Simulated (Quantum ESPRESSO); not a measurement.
**Magnetic state of CaMn2P2 from several starts**

Aim: find out which collinear order of CaMn2P2 costs least.

Main program and level: Quantum ESPRESSO 7.5; PBE; plane waves with GBRV 1.5 PBE potentials, no spin-orbit coupling.

Report form: the programs' logs are mostly left out.

## Step 1: Set-up

Symmetry: P-3m1, No. 164, trigonal system. The conventional cell has a = 3.795 Å, b = 3.795 Å, c = 6.782 Å, α = 90.00°, β = 90.00°, γ = 120.00°. Ca has 6 P at 2.91 Å nearest. Nearest to Mn lie 4 P at 2.27 to 2.30 Å. Nearest to P lie 4 Mn at 2.27 to 2.30 Å and 3 Ca at 2.91 Å. Farther neighbours are not listed.

The cell comes from Materials Project 2023-11-01, a database of computed structures, and need not be the stable phase.

## Step 2: Run 1 (ferro ++)

The signs are those of the starting moments on the seeded atoms, the atoms that are given a moment.

The input, pw.in:

```
&CONTROL
  calculation = 'scf'
  prefix = 'pwscf'
  outdir = './tmp'
  pseudo_dir = './pseudo'
  disk_io = 'nowf'
  tprnfor = .true.
  tstress = .true.
/
&SYSTEM
  ibrav = 0
  celldm(1) = 8
  nat = 5
  ntyp = 3
  ecutwfc = 40
  ecutrho = 280
  nbnd = 38
  occupations = 'smearing'
  smearing = 'gaussian'
  degauss = 0.01984463
  nspin = 2
  starting_magnetization(1) = 0
  starting_magnetization(2) = 0.2333
  starting_magnetization(3) = 0
/
&ELECTRONS
  conv_thr = 1d-08
  electron_maxstep = 150
  mixing_beta = 0.3
/
ATOMIC_SPECIES
Ca     40.0780 ca_pbe_v1.uspp.F.UPF
Mn     54.9380 mn_pbe_v1.5.uspp.F.UPF
P      30.9738 p_pbe_v1.5.uspp.F.UPF
CELL_PARAMETERS alat
   0.8963336499612    0.0000000000000    0.0000000000000
  -0.4481668249806    0.7762477111383    0.0000000000000
   0.0000000000000    0.0000000000000    1.6019548509155
ATOMIC_POSITIONS crystal
Ca      0.0000000000    0.0000000000    0.0000000000
Mn      0.3333333300    0.6666666700    0.6166500000
Mn      0.6666666700    0.3333333300    0.3833500000
P       0.6666666700    0.3333333300    0.7180050000
P       0.3333333300    0.6666666700    0.2819950000
K_POINTS automatic
8 8 4 0 0 0
```

Run with:

```console
$ OMP_NUM_THREADS=1 mpirun -n 2 pw.x -nk 2 -in pw.in > pw.out
```

Run time: 2.5 min. Hardware: 2 MPI ranks of AMD EPYC 7571, shared host; peak memory 0.41 GiB.

Spin moment in the atom's sphere by atom:

```csv
atom,spin moment in the atom's sphere (μB)
Ca1,0.00
Mn2,1.89
Mn3,1.89
P4,-0.08
P5,-0.08
```

This step gave:

```yaml
smearing_term_ts: 0.1207 eV
pressure: -0.2689 GPa
magnetization: 3.925 μB
absolute_magnetization: 4.455 μB
final_state: ferromagnetic
```

## Step 3: Start 2: antiferro +−

Changes to pw.in since step 2:

```diff
@@ -13,6 +13,6 @@
   nat = 5
-  ntyp = 3
+  ntyp = 4
   ecutwfc = 40
   ecutrho = 280
-  nbnd = 38
+  nbnd = 34
   occupations = 'smearing'
@@ -23,3 +23,4 @@
   starting_magnetization(2) = 0.2333
-  starting_magnetization(3) = 0
+  starting_magnetization(3) = -0.2333
+  starting_magnetization(4) = 0
 /
@@ -32,3 +33,4 @@
 Ca     40.0780 ca_pbe_v1.uspp.F.UPF
-Mn     54.9380 mn_pbe_v1.5.uspp.F.UPF
+Mn1    54.9380 mn_pbe_v1.5.uspp.F.UPF
+Mn2    54.9380 mn_pbe_v1.5.uspp.F.UPF
 P      30.9738 p_pbe_v1.5.uspp.F.UPF
@@ -40,4 +42,4 @@
 Ca      0.0000000000    0.0000000000    0.0000000000
-Mn      0.3333333300    0.6666666700    0.6166500000
-Mn      0.6666666700    0.3333333300    0.3833500000
+Mn1     0.3333333300    0.6666666700    0.6166500000
+Mn2     0.6666666700    0.3333333300    0.3833500000
 P       0.6666666700    0.3333333300    0.7180050000
```

It took 3 min on 2 MPI ranks; peak memory 0.4 GiB.

Spin moment in the atom's sphere by atom:

```csv
atom,spin moment in the atom's sphere (μB)
Ca1,0.00
Mn2,2.38
Mn3,-2.38
P4,-0.02
P5,0.02
```

Read from the output:

```yaml
smearing_term_ts: 0.1330 eV
pressure: 4.048 GPa
magnetization: 0 μB
absolute_magnetization: 5.65 μB
final_state: antiferromagnetic
```

## Step 4: Start 3: no spin polarisation

Changes to pw.in since step 3:

```diff
@@ -13,3 +13,3 @@
   nat = 5
-  ntyp = 4
+  ntyp = 3
   ecutwfc = 40
@@ -20,7 +20,2 @@
   degauss = 0.01984463
-  nspin = 2
-  starting_magnetization(1) = 0
-  starting_magnetization(2) = 0.2333
-  starting_magnetization(3) = -0.2333
-  starting_magnetization(4) = 0
 /
@@ -33,4 +28,3 @@
 Ca     40.0780 ca_pbe_v1.uspp.F.UPF
-Mn1    54.9380 mn_pbe_v1.5.uspp.F.UPF
-Mn2    54.9380 mn_pbe_v1.5.uspp.F.UPF
+Mn     54.9380 mn_pbe_v1.5.uspp.F.UPF
 P      30.9738 p_pbe_v1.5.uspp.F.UPF
@@ -42,4 +36,4 @@
 Ca      0.0000000000    0.0000000000    0.0000000000
-Mn1     0.3333333300    0.6666666700    0.6166500000
-Mn2     0.6666666700    0.3333333300    0.3833500000
+Mn      0.3333333300    0.6666666700    0.6166500000
+Mn      0.6666666700    0.3333333300    0.3833500000
 P       0.6666666700    0.3333333300    0.7180050000
```

Wall time 72 s (2 MPI ranks); peak memory 0.33 GiB; 2.4 min of CPU time.

This step gave:

- smearing term TS: 0.2473 eV
- pressure: -5.079 GPa
- final state: non-magnetic (no spin polarisation)

## Step 5: Energies of the orders

An order is kept where moments of 0.15 μB or more survive with the typed signs; meshes match where a doubled cell samples the same k points as the first cell.

Orders:

```csv
start,final state,typed order kept,energy over the lowest (meV a seeded atom),largest site moment (μB),net moment (μB a cell of the first run),mesh matched,CPU time (s)
ferro ++,ferromagnetic,yes,19.15,1.89,3.925,yes,293.8
antiferro +-,antiferromagnetic,yes,0,2.384,0,yes,357.3
no spin polarisation,non-magnetic,-,197.6,0,0,yes,142.7
```

## Step 6: What came out

| Quantity | Value |
| --- | --- |
| lowest state found | antiferromagnetic (from antiferro +-) |
| largest site moment | 2.38 μB |
| next state with moments | ferromagnetic, 19.1 meV a seeded atom higher |
| state without moments | 198 meV a seeded atom higher |

In words: The smearing terms TS of the orders run from 60 to 66 meV a seeded atom, so the differences would change at a smaller width: an order with a larger TS is lowered more by the smearing. Only these 3 starts were compared; other wavevectors, canted and longer-period orders were not. The smearing is not Fermi–Dirac, so its width is no temperature.

[Logs and program files are shortened in this print: banners, set-up blocks, solver, clock and traceback lines can be left out without a mark of their own.]

[Logs are printed without paths, hosts, clocks, repeated set-up lines and the standing remarks that a program may print on its own settings, such as how far it seeks lower states.]

[Hosts, paths, dates, database ids (printed as entryN), source tags and the programs' standing remarks are cut or masked in the printed files.]

[Where a cell is said to come from a database of computed structures, the database is the Materials Project.]
